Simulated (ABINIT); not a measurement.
# KZnF3 (Pm-3m): making up for missing bands, part 2 of 2

Can a closure trick stand in for empty bands in GW on KZnF3 (Pm-3m)?

ABINIT 10.8.3.22 (patched build); PBE and many-body steps on it, plane waves. Known limits of the many-body steps: not at the basis limit; d shell near the gap, gap tends to lie low; coarse k mesh.

So far. Step 3 (Screening, 2×2×2 mesh, 75 bands, screening to 122.5 eV): Local fields lower ε∞ by 5 %. On a Γ-centred mesh this coarse the value itself is usually too large, while a short band sum pulls it down. Step 4 (75 bands): The gap on the mesh goes from 3.99 eV to 7.30 eV, a correction of +3.31 eV.

### Step 6. 33 bands

This step: G0W0 on PBE, plane waves, norm-conserving pseudopotentials.

File run.abi:

```
acell 3*1.0 Angstrom
rprim 
  4.050000000000 0.000000000000 0.000000000000
  0.000000000000 4.050000000000 0.000000000000
  0.000000000000 0.000000000000 4.050000000000
ntypat 3
znucl 19 30 9
natom 5
typat 1 2 3 3 3
xred 
  0.000000000000 0.000000000000 0.000000000000
  0.500000000000 0.500000000000 0.500000000000
  0.500000000000 0.500000000000 0.000000000000
  0.000000000000 0.500000000000 0.500000000000
  0.500000000000 0.000000000000 0.500000000000
pp_dirpath "pseudos"
pseudos "K.upf, Zn.upf, F.upf"
ecut 38
ngkpt 2 2 2
nshiftk 1
shiftk 0 0 0
kptopt 1
chksymbreak 0
istwfk *1
occopt 1
irdwfk 1
optdriver 4
nband 33
gwcalctyp 0
ecutsigx 38
symsigma 1
nkptgw 2
kptgw 
  0.5000000000 0.5000000000 0.5000000000
  0.0000000000 0.0000000000 0.0000000000
bdgw 
  24 28
  23 28
ecuteps 4.5
irdscr 1
ppmodel 1
indata_prefix "in"
outdata_prefix "out"
tmpdata_prefix "tmp"
```

The run is started by

```bash
$ abinit run.abi > log
```

Numbers of over 12 decimals in the logs are rounded to 6 here.

The program printed:

```text
.Version 10.8.3.22 of ABINIT. v10.8.2 released Aug 2026.

 Symmetries : space group Pm -3 m (#221); Bravais cP (primitive cubic)
[... echo of the input left out ...]
== DATASET  1 ==================================================================
-   mpi_nproc: 1, omp_nthreads: -1 (-1 if OMP is not activated)

--- !DatasetInfo
iteration_state: {dtset: 1, }
dimensions: {natom: 5, nkpt: 4, mband: 33, nsppol: 1, nspinor: 1, nspden: 1, mpw: 5056, }
cutoff_energies: {ecut:  38.0, pawecutdg:  -1.0, }
electrons: {nelect:   5.00000000E+01, charge:   0.00000000E+00, occopt:   1.00000000E+00, tsmear:   1.00000000E-02, }

 SIGMA: Calculation of the GW corrections

 Based on a program developped by R.W. Godby, V. Olevano, G. Onida, and L. Reining.
 Incorporated in ABINIT by V. Olevano, G.-M. Rignanese, and M. Torrent.
.Using double precision arithmetic ; gwpc =  8

[... cell and pseudopotentials left out ...]
--------------------------------------------------------------------------------

 ==== K-mesh for the wavefunctions ====
 Number of points in the irreducible wedge :     4
[... list of points left out ...]
 Together with 48 symmetry operations and time-reversal symmetry
 yields     8 points in the full Brillouin Zone.

 ==== Q-mesh for screening function ====
 Number of points in the irreducible wedge :     4
[... list of points left out ...]
 Together with 48 symmetry operations and time-reversal symmetry
 yields     8 points in the full Brillouin Zone.

 vcoul_init : cutoff-mode = AUXILIARY_FUNCTION
 q-points for optical limit:   1
     1)      0.000010    0.000020    0.000030
 setmesh: FFT mesh size selected  =    45x   45x   45
          total number of points  =        91125

 Number of electrons calculated from density =   50.0000; Expected =   50.0000
[...]
number of omega for Sigma on real axis              0
 max omega for Sigma on real axis  [eV]           0.00
 zcut for avoiding poles [eV]                     0.10

 EPSILON^-1 parameters (SCR file):
 dimension of the eps^-1 matrix on file            203
 dimension of the eps^-1 matrix used               203
 number of plane-waves for wavefunctions          4945
 number of bands                                    33
 number of q-points in IBZ                           4
 number of frequencies                               2
 number of real frequencies                          1
 number of imag frequencies                          1

 matrix elements of self-energy operator (all in [eV])

 Perturbative Calculation

--- !SelfEnergy_ee
iteration_state: {dtset: 1, }
kpoint     : [   0.500,    0.500,    0.500, ]
spin       : 1
KS_gap     :    8.610
QP_gap     :   14.949
Delta_QP_KS:    6.339
data: !SigmaeeData |
     Band     E0 <VxcDFT>   SigX SigC(E0)      Z dSigC/dE  Sig(E)    E-E0       E
       24   2.046 -29.390 -36.513   3.941   0.829  -0.206 -32.028  -2.639  -0.593
       25   2.046 -29.390 -36.513   3.941   0.829  -0.206 -32.028  -2.639  -0.593
       26  10.655 -11.244  -5.750  -1.410   0.906  -0.104  -7.544   3.701  14.356
[...]
--- !SelfEnergy_ee
iteration_state: {dtset: 1, }
kpoint     : [   0.000,    0.000,    0.000, ]
spin       : 1
KS_gap     :    5.713
QP_gap     :   10.689
Delta_QP_KS:    4.976
data: !SigmaeeData |
     Band     E0 <VxcDFT>   SigX SigC(E0)      Z dSigC/dE  Sig(E)    E-E0       E
[...]
27  10.915  -9.920  -4.552  -1.415   0.906  -0.103  -6.337   3.583  14.498
       28  10.915  -9.920  -4.552  -1.415   0.906  -0.103  -6.337   3.583  14.498

== END DATASET(S) ==============================================================
================================================================================

 -outvars: echo values of variables after computation  --------
           etotal      0.0000000000E+00
            nband          33
             nkpt           4
          spgroup         221
 [... the other variables as echoed above ...]

 Calculation completed.
```

Run time: 7.7 s. Hardware: 1 MPI rank of Arm Neoverse V1, shared host; peak memory 0.27 GiB.

Numbers from this step:

```yaml
g0w0_gap_on_the_points_computed: 9.661 eV
starting_gap_on_the_mesh: 3.991 eV
k_of_the_valence_top: 0.5, 0.5, 0.5
k_of_the_conduction_bottom: 0, 0, 0
z_at_the_valence_top: 0.829
z_at_the_conduction_bottom: 0.895
least_direct_g0w0_gap_on_the_computed_points: 10.69 eV
```

Against G0W0 in ABINIT (2×2×2 mesh, 75 bands, screening to 122.5 eV, Godby-Needs plasmon pole), the gap moves by +2.357 eV.

### Step 7. Screening, 2×2×2 mesh, 33 bands, screening to 122.5 eV

This step: RPA screening on PBE, plane waves, norm-conserving pseudopotentials.

Changes to run.abi since step 6:

```diff
@@ -26,17 +26,10 @@
 irdwfk 1
-optdriver 4
+optdriver 3
 nband 33
-gwcalctyp 0
-ecutsigx 38
-symsigma 1
-nkptgw 2
-kptgw 
-  0.5000000000 0.5000000000 0.5000000000
-  0.0000000000 0.0000000000 0.0000000000
-bdgw 
-  24 28
-  23 28
 ecuteps 4.5
-irdscr 1
-ppmodel 1
+inclvkb 2
+awtr 1
+symchi 1
+gwcomp 1
+gwencomp 1.5
 indata_prefix "in"
```

The run is started by

```bash
$ abinit run.abi > log
```

The program printed:

```text
.Version 10.8.3.22 of ABINIT. v10.8.2 released Aug 2026.

 Symmetries : space group Pm -3 m (#221); Bravais cP (primitive cubic)
[... echo of the input left out ...]
== DATASET  1 ==================================================================
-   mpi_nproc: 1, omp_nthreads: -1 (-1 if OMP is not activated)

--- !DatasetInfo
iteration_state: {dtset: 1, }
dimensions: {natom: 5, nkpt: 4, mband: 33, nsppol: 1, nspinor: 1, nspden: 1, mpw: 5056, }
cutoff_energies: {ecut:  38.0, pawecutdg:  -1.0, }
[...]
--------------------------------------------------------------------------------
[... chi0 elements left out ...]
 For q-point:  0.000010 0.000020 0.000030
  dielectric constant =   1.9146
  dielectric constant without local fields =   1.9888

  Average fulfillment of the sum rule on Im[epsilon] for q-point    1 :     81.66  [%]
[... wings left out ...]
  q-point number  2        q = ( 0.500000, 0.000000, 0.000000) [r.l.u.]
--------------------------------------------------------------------------------
[... chi0 elements left out ...]
  Average fulfillment of the sum rule on Im[epsilon] for q-point    2 :     91.16  [%]

 [... 2 further q-points ...]
```

Elapsed: 24 s, on 1 MPI rank; peak memory 0.24 GiB.

This step gave:

```yaml
eps_infinity_with_local_fields_on_this_mesh_along_the_program_s_q_direction: 1.915
the_same_without_local_fields: 1.989
plasma_frequency: 32.22 eV
plane_waves_in_the_screening_matrix: 203
```

### Step 8. 33 bands, completed

This step: G0W0 on PBE, plane waves, norm-conserving pseudopotentials.

Changes to run.abi since step 7:

```diff
@@ -26,8 +26,17 @@
 irdwfk 1
-optdriver 3
+optdriver 4
 nband 33
+gwcalctyp 0
+ecutsigx 38
+symsigma 1
+nkptgw 2
+kptgw 
+  0.5000000000 0.5000000000 0.5000000000
+  0.0000000000 0.0000000000 0.0000000000
+bdgw 
+  24 28
+  23 28
 ecuteps 4.5
-inclvkb 2
-awtr 1
-symchi 1
+irdscr 1
+ppmodel 1
 gwcomp 1
```

The run is started by

```bash
$ abinit run.abi > log
```

The program printed:

```text
.Version 10.8.3.22 of ABINIT. v10.8.2 released Aug 2026.

 Symmetries : space group Pm -3 m (#221); Bravais cP (primitive cubic)
[... echo of the input left out ...]
== DATASET  1 ==================================================================
-   mpi_nproc: 1, omp_nthreads: -1 (-1 if OMP is not activated)

--- !DatasetInfo
iteration_state: {dtset: 1, }
dimensions: {natom: 5, nkpt: 4, mband: 33, nsppol: 1, nspinor: 1, nspden: 1, mpw: 5056, }
cutoff_energies: {ecut:  38.0, pawecutdg:  -1.0, }
[...]
Band     E0 <VxcDFT>   SigX SigC(E0)      Z dSigC/dE  Sig(E)    E-E0       E
[...]
27  10.915  -9.920  -4.552  -2.871   0.913  -0.096  -7.641   2.279  13.193
       28  10.915  -9.920  -4.552  -2.871   0.913  -0.096  -7.641   2.279  13.193

== END DATASET(S) ==============================================================
================================================================================

 -outvars: echo values of variables after computation  --------
           etotal      0.0000000000E+00
            nband          33
             nkpt           4
          spgroup         221
 [... the other variables as echoed above ...]

 Calculation completed.
```

Run time: 8 s. Hardware: 1 MPI rank; peak memory 0.27 GiB.

This step gave:

| Quantity | Value |
| --- | --- |
| G0W0 gap on the points computed | 8.321 eV |
| starting gap on the mesh | 3.991 eV |
| k of the valence top | 0.5, 0.5, 0.5 |
| k of the conduction bottom | 0, 0, 0 |
| least direct G0W0 gap on the computed points | 9.785 eV |

Against G0W0 in ABINIT (2×2×2 mesh, 75 bands, screening to 122.5 eV, Godby-Needs plasmon pole), the gap moves by +1.017 eV.

### Step 9. Screening, 2×2×2 mesh, 42 bands, screening to 122.5 eV

This step: RPA screening on PBE, plane waves, norm-conserving pseudopotentials.

Changes to run.abi since step 8:

```diff
@@ -26,19 +26,8 @@
 irdwfk 1
-optdriver 4
-nband 33
-gwcalctyp 0
-ecutsigx 38
-symsigma 1
-nkptgw 2
-kptgw 
-  0.5000000000 0.5000000000 0.5000000000
-  0.0000000000 0.0000000000 0.0000000000
-bdgw 
-  24 28
-  23 28
+optdriver 3
+nband 42
 ecuteps 4.5
-irdscr 1
-ppmodel 1
-gwcomp 1
-gwencomp 1.5
+inclvkb 2
+awtr 1
+symchi 1
 indata_prefix "in"
```

The run is started by

```bash
$ abinit run.abi > log
```

The program printed:

```text
.Version 10.8.3.22 of ABINIT. v10.8.2 released Aug 2026.

 Symmetries : space group Pm -3 m (#221); Bravais cP (primitive cubic)
[... echo of the input left out ...]
== DATASET  1 ==================================================================
-   mpi_nproc: 1, omp_nthreads: -1 (-1 if OMP is not activated)

--- !DatasetInfo
iteration_state: {dtset: 1, }
dimensions: {natom: 5, nkpt: 4, mband: 42, nsppol: 1, nspinor: 1, nspden: 1, mpw: 5056, }
cutoff_energies: {ecut:  38.0, pawecutdg:  -1.0, }
[...]
--------------------------------------------------------------------------------
[... chi0 elements left out ...]
 For q-point:  0.000010 0.000020 0.000030
  dielectric constant =   2.2016
  dielectric constant without local fields =   2.3128

  Average fulfillment of the sum rule on Im[epsilon] for q-point    1 :     13.08  [%]
[... wings left out ...]
  q-point number  2        q = ( 0.500000, 0.000000, 0.000000) [r.l.u.]
--------------------------------------------------------------------------------
[... chi0 elements left out ...]
  Average fulfillment of the sum rule on Im[epsilon] for q-point    2 :     19.55  [%]

 [... 2 further q-points ...]
```

The job ended after 12 s (1 MPI rank; peak memory 0.24 GiB).

This step gave:

```yaml
eps_infinity_with_local_fields_on_this_mesh_along_the_program_s_q_direction: 2.202
the_same_without_local_fields: 2.313
plasma_frequency: 32.22 eV
plane_waves_in_the_screening_matrix: 203
```

### Step 10. 42 bands

This step: G0W0 on PBE, plane waves, norm-conserving pseudopotentials.

Changes to run.abi since step 9:

```diff
@@ -26,8 +26,17 @@
 irdwfk 1
-optdriver 3
+optdriver 4
 nband 42
+gwcalctyp 0
+ecutsigx 38
+symsigma 1
+nkptgw 2
+kptgw 
+  0.5000000000 0.5000000000 0.5000000000
+  0.0000000000 0.0000000000 0.0000000000
+bdgw 
+  24 28
+  23 28
 ecuteps 4.5
-inclvkb 2
-awtr 1
-symchi 1
+irdscr 1
+ppmodel 1
 indata_prefix "in"
```

The run is started by

```bash
$ abinit run.abi > log
```

The program printed:

```text
.Version 10.8.3.22 of ABINIT. v10.8.2 released Aug 2026.

 Symmetries : space group Pm -3 m (#221); Bravais cP (primitive cubic)
[... echo of the input left out ...]
== DATASET  1 ==================================================================
-   mpi_nproc: 1, omp_nthreads: -1 (-1 if OMP is not activated)

--- !DatasetInfo
iteration_state: {dtset: 1, }
dimensions: {natom: 5, nkpt: 4, mband: 42, nsppol: 1, nspinor: 1, nspden: 1, mpw: 5056, }
cutoff_energies: {ecut:  38.0, pawecutdg:  -1.0, }
[...]
Band     E0 <VxcDFT>   SigX SigC(E0)      Z dSigC/dE  Sig(E)    E-E0       E
[...]
27  10.915  -9.920  -4.552  -2.101   0.896  -0.116  -6.992   2.928  13.842
       28  10.915  -9.920  -4.552  -2.101   0.896  -0.116  -6.992   2.928  13.842

== END DATASET(S) ==============================================================
================================================================================

 -outvars: echo values of variables after computation  --------
           etotal      0.0000000000E+00
            nband          42
             nkpt           4
          spgroup         221
 [... the other variables as echoed above ...]

 Calculation completed.
```

Wall time 8.5 s (1 MPI rank); peak memory 0.28 GiB.

Numbers from this step:

```
G0W0 gap on the points computed              : 8.18 eV
starting gap on the mesh                     : 3.991 eV
k of the valence top                         : 0.5, 0.5, 0.5
k of the conduction bottom                   : 0, 0, 0
least direct G0W0 gap on the computed points : 9.55 eV
```

Against G0W0 in ABINIT (2×2×2 mesh, 75 bands, screening to 122.5 eV, Godby-Needs plasmon pole), the gap moves by +0.876 eV.

### Step 11. Screening, 2×2×2 mesh, 42 bands, screening to 122.5 eV

This step: RPA screening on PBE, plane waves, norm-conserving pseudopotentials.

Changes to run.abi since step 10:

```diff
@@ -26,17 +26,10 @@
 irdwfk 1
-optdriver 4
+optdriver 3
 nband 42
-gwcalctyp 0
-ecutsigx 38
-symsigma 1
-nkptgw 2
-kptgw 
-  0.5000000000 0.5000000000 0.5000000000
-  0.0000000000 0.0000000000 0.0000000000
-bdgw 
-  24 28
-  23 28
 ecuteps 4.5
-irdscr 1
-ppmodel 1
+inclvkb 2
+awtr 1
+symchi 1
+gwcomp 1
+gwencomp 2
 indata_prefix "in"
```

The run is started by

```bash
$ abinit run.abi > log
```

The program printed:

```text
.Version 10.8.3.22 of ABINIT. v10.8.2 released Aug 2026.

 Symmetries : space group Pm -3 m (#221); Bravais cP (primitive cubic)
[... echo of the input left out ...]
== DATASET  1 ==================================================================
-   mpi_nproc: 1, omp_nthreads: -1 (-1 if OMP is not activated)

--- !DatasetInfo
iteration_state: {dtset: 1, }
dimensions: {natom: 5, nkpt: 4, mband: 42, nsppol: 1, nspinor: 1, nspden: 1, mpw: 5056, }
cutoff_energies: {ecut:  38.0, pawecutdg:  -1.0, }
[...]
--------------------------------------------------------------------------------
[... chi0 elements left out ...]
 For q-point:  0.000010 0.000020 0.000030
  dielectric constant =   2.2083
  dielectric constant without local fields =   2.3128

  Average fulfillment of the sum rule on Im[epsilon] for q-point    1 :     99.29  [%]
[... wings left out ...]
  q-point number  2        q = ( 0.500000, 0.000000, 0.000000) [r.l.u.]
--------------------------------------------------------------------------------
[... chi0 elements left out ...]
  Average fulfillment of the sum rule on Im[epsilon] for q-point    2 :    104.33  [%]

 [... 2 further q-points ...]
```

Wall time 29 s (1 MPI rank); peak memory 0.24 GiB.

Numbers from this step:

```
ε∞ with local fields, on this mesh, along the program's q direction : 2.208
the same without local fields                                       : 2.313
plasma frequency                                                    : 32.22 eV
plane waves in the screening matrix                                 : 203
```

### Step 12. 42 bands, completed

This step: G0W0 on PBE, plane waves, norm-conserving pseudopotentials.

Changes to run.abi since step 11:

```diff
@@ -26,8 +26,17 @@
 irdwfk 1
-optdriver 3
+optdriver 4
 nband 42
+gwcalctyp 0
+ecutsigx 38
+symsigma 1
+nkptgw 2
+kptgw 
+  0.5000000000 0.5000000000 0.5000000000
+  0.0000000000 0.0000000000 0.0000000000
+bdgw 
+  24 28
+  23 28
 ecuteps 4.5
-inclvkb 2
-awtr 1
-symchi 1
+irdscr 1
+ppmodel 1
 gwcomp 1
```

The run is started by

```bash
$ abinit run.abi > log
```

The program printed:

```text
.Version 10.8.3.22 of ABINIT. v10.8.2 released Aug 2026.

 Symmetries : space group Pm -3 m (#221); Bravais cP (primitive cubic)
[... echo of the input left out ...]
== DATASET  1 ==================================================================
-   mpi_nproc: 1, omp_nthreads: -1 (-1 if OMP is not activated)

--- !DatasetInfo
iteration_state: {dtset: 1, }
dimensions: {natom: 5, nkpt: 4, mband: 42, nsppol: 1, nspinor: 1, nspden: 1, mpw: 5056, }
cutoff_energies: {ecut:  38.0, pawecutdg:  -1.0, }
[...]
Band     E0 <VxcDFT>   SigX SigC(E0)      Z dSigC/dE  Sig(E)    E-E0       E
[...]
27  10.915  -9.920  -4.552  -3.032   0.902  -0.109  -7.814   2.106  13.021
       28  10.915  -9.920  -4.552  -3.032   0.902  -0.109  -7.814   2.106  13.021

== END DATASET(S) ==============================================================
================================================================================

 -outvars: echo values of variables after computation  --------
           etotal      0.0000000000E+00
            nband          42
             nkpt           4
          spgroup         221
 [... the other variables as echoed above ...]

 Calculation completed.
```

Run time: 8.8 s. Hardware: 1 MPI rank; peak memory 0.28 GiB.

Numbers from this step:

```yaml
g0w0_gap_on_the_points_computed: 7.555 eV
starting_gap_on_the_mesh: 3.991 eV
k_of_the_valence_top: 0.5, 0.5, 0.5
k_of_the_conduction_bottom: 0, 0, 0
least_direct_g0w0_gap_on_the_computed_points: 9.069 eV
```

Against G0W0 in ABINIT (2×2×2 mesh, 75 bands, screening to 122.5 eV, Godby-Needs plasmon pole), the gap moves by +0.251 eV.

### Step 13. The runs together

Times are wall times on 1 MPI rank of Arm Neoverse V1, shared host, good to a factor of about two. A run's time includes the screening step that it read.

```csv
run,mesh,bands,screening cutoff (eV),DFT gap (eV),gap on the mesh (eV),direct (eV),ε∞ used,time
75 bands,2×2×2,75,122.5,3.991,7.304,9.027,2.31,39 s
33 bands,2×2×2,33,122.5,3.991,9.661,10.689,1.90,15 s
"33 bands, completed",2×2×2,33,122.5,3.991,8.321,9.785,1.91,32 s
42 bands,2×2×2,42,122.5,3.991,8.180,9.550,2.20,20 s
"42 bands, completed",2×2×2,42,122.5,3.991,7.555,9.069,2.21,37 s
```

### Step 14. Outcome

```
75 bands            : 7.304 eV
33 bands            : 9.661 eV
33 bands, completed : 8.321 eV
42 bands            : 8.180 eV
42 bands, completed : 7.555 eV
```

**Reading.** 33 bands: +2.357 eV against 75 bands. 33 bands, completed: +1.017 eV against 75 bands. 42 bands: +0.876 eV against 75 bands. 42 bands, completed: +0.251 eV against 75 bands. The row with most bands is itself short of the limit, so it is no exact reference, and agreement of a truncated run with it can be a cancellation between the edges. In the G0W0 runs levels were corrected at 2 k points alone, so a gap called «on the mesh» is the least over those, and an edge elsewhere would be missed. The 2×2×2 mesh is coarse for this cell, which bears on the long-range parts of exchange and screening. This is the ideal cubic cell; many perovskites, halides above all, are cubic only on average, and local tilts or off-centring can widen the gap. A d shell, filled or nearly so, lies near the gap. One-shot GW converges very slowly in bands there, not always from below, and on a semilocal start the gap tends to come out low; starts rich in exact exchange can overshoot instead.

[Paths, hosts, dates, memory and timing lines, banners, echoed tables and standing remarks are left out of the program output.]

[Logs are printed without paths, hosts, clocks, repeated set-up lines and the standing remarks that a program may print on its own settings, such as how far it seeks lower states.]

[Runs of the session that timed out or met a known fault of the program may be left out.]

[Hosts, paths, dates, database ids (printed as entryN), source tags and the programs' standing remarks are cut or masked in the printed files.]

[G0W0 gaps are taken among the corrected bands and points alone; a level outside them can change the order at an edge.]

[Where the unnamed code stands beside ABINIT at settings called matched, ABINIT's density can come from a denser mesh and the files from another edition; pairs whose starting gaps differed by over 0.03 eV were left out, so agreement reads better than it is.]
